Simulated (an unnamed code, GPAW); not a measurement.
# Cost against accuracy in the optics of Pb2SO (model structure), part 2 of 2

Settings are changed, step by step, from a base run on Pb2SO (model structure). The cell was made here by substitution or stacking, whether or not such a phase is known. It was built so: 1 of the 2 S atoms of the cell replaced by O in the Cmcm structure of PbS. The cell is first relaxed with the unnamed code.

GPAW 26.7.0; DFT, LDA, plane-wave PAW (GPAW data sets), scalar-relativistic, RPA, optical limit.

So far. Step 5 (Dielectric function, RPA): The most distinct maxima of the Im ε (E ∥ x) lie at 1.35 and 2.66 eV, the highest at 2.66 eV. Step 6 (Carrier damping, 0.4 eV): The centre of weight of the strongest loss peak stays at 15.8 eV.

### 9. Coarser mesh, 4×4×4

A change of the response mesh tests the sum over the zone.

This step: DFT, LDA, plane-wave PAW (GPAW data sets), scalar-relativistic, bands at fixed density (GPAW 26.7.0).

nscf.py reads:

```python
from ase.dft.bandgap import bandgap
from gpaw import GPAW, FermiDirac

calc = GPAW('gs.gpw').fixed_density(kpts={'size': (4, 4, 4), 'gamma': True}, nbands=67, convergence={'bands': 61},
                                    occupations=FermiDirac(0.05), txt='nscf.txt')
print('gap (eV)', bandgap(calc, output=None)[0])
print('direct gap (eV)', bandgap(calc, direct=True, output=None)[0])
print('top band over the Fermi level (eV)', min(calc.get_eigenvalues(kpt=k)[60] for k in range(len(calc.get_ibz_k_points()))) - calc.get_fermi_level())
calc.write('full.gpw', mode='all')
```

Started as:

```console
$ OMP_NUM_THREADS=1 python nscf.py
```

### 10. Dielectric function on the coarser mesh, 4×4×4

This step: DFT, LDA, plane-wave PAW (GPAW data sets), scalar-relativistic, RPA, optical limit (GPAW 26.7.0).

df.py reads:

```python
from gpaw.response.df import DielectricFunction

df = DielectricFunction('full.gpw', frequencies={'type': 'nonlinear', 'domega0': 0.03, 'omega2': 8},
                        ecut=50,
                        eta=0.2,
                        nbands=61,
                        rate=0.1,
                        txt='df.txt')
for direction in ['x']:
    df.get_dielectric_function(xc='RPA', direction=direction, filename=f'df_{direction}.csv')
```

Started as:

```console
$ OMP_NUM_THREADS=1 python df.py
```

This step gave:

| Property | Result |
| --- | --- |
| centre of weight of the strongest loss peak in the window | 15.65 eV |

The sum runs over mesh points 0.43 Å⁻¹ apart with no interpolation, so peaks are partly noise of the mesh, and the Drude plasma energy, a sum over the Fermi surface, isn't converged.

The runs together. Table of Im ε by photon energy; read off at these points:

```
photon energy (eV)  base run  dielectric function on the coarser mesh, 4×4×4
              0.50      6.18                                           0.441
              1.00      8.70                                            2.00
              1.35      11.9                                            6.89
              1.50      11.5                                            5.65
              2.00      9.39                                            4.77
              2.50      17.1                                            7.07
              2.66      18.2                                            6.66
              3.00      16.4                                            10.8
              3.38      13.5                                            23.2
              3.50      14.0                                            21.6
              4.00      12.3                                            13.5
              4.50      9.07                                            6.83
              5.00      7.61                                            6.65
              5.50      6.34                                            5.97
              6.00      5.25                                            5.11
              6.50      3.81                                            4.06
              7.00      2.80                                            2.66
              7.50      2.51                                            2.79
              8.00      2.50                                            2.63
              8.50      2.12                                            1.97
              9.00      2.20                                            1.75
              9.50      1.92                                            2.03
             10.00      2.02                                            2.10
             10.50      2.08                                            2.18
             11.00      1.62                                            1.75
             11.50      1.45                                            1.38
             12.00      1.26                                            1.10
             12.50      1.23                                            1.05
             13.00      1.18                                            1.13
             13.50      1.03                                           0.970
             14.00     0.903                                           0.867
             14.50     0.729                                           0.859
             15.00     0.602                                           0.662
             15.50     0.492                                           0.487
             16.00     0.452                                           0.469
             16.50     0.451                                           0.404
             17.00     0.427                                           0.390
             17.50     0.462                                           0.390
             18.00     0.523                                           0.533
             18.50     0.572                                           0.539
             19.00     0.537                                           0.498
             19.50     0.549                                           0.575
             20.00     0.566                                           0.615
             20.50     0.616                                           0.617
             21.00     0.660                                           0.643
             21.50     0.661                                           0.656
             22.00     0.586                                           0.627
             22.50     0.586                                           0.587
             23.00     0.512                                           0.457
             23.50     0.394                                           0.402
             24.00     0.328                                           0.340
             24.50     0.306                                           0.298
```

The centre of weight of the strongest loss peak goes from 15.8 to 15.6 eV.

### 11. Results

- centre of weight of the strongest loss peak in the window, first axis: 15.8 eV

What this shows: The centre of weight of the loss peak changes by under 1 % in “dielectric function on the coarser mesh, 4×4×4” and “carrier damping, 0.4 eV”. The carriers' damping of 0.1 eV is typed, not computed; it shapes the response at the lowest energies. Spin-orbit coupling is left out although heavy atoms are present. In this version of GPAW the matrix elements of the optical limit are incomplete, which can lower ε − 1 by up to a tenth where first-row anions or d states rule, and shift it by more in d metals. GPAW's carrier term has the form −ωp²/(ω + i·rate)², which damps like twice the rate and fails at low energy, so the curves leave the lowest energies out. In the base run the sum runs over mesh points 0.20 Å⁻¹ apart with no interpolation, so peaks are partly noise of the mesh, and the Drude plasma energy, a sum over the Fermi surface, isn't converged.

[Machine, clock and banner lines and Python warnings are left out of the logs.]

[Logs are printed without paths, hosts, clocks, repeated set-up lines and the standing remarks that a program may print on its own settings, such as how far it seeks lower states.]

[Hosts, paths, dates, database ids (printed as entryN), source tags and the programs' standing remarks are cut or masked in the printed files.]
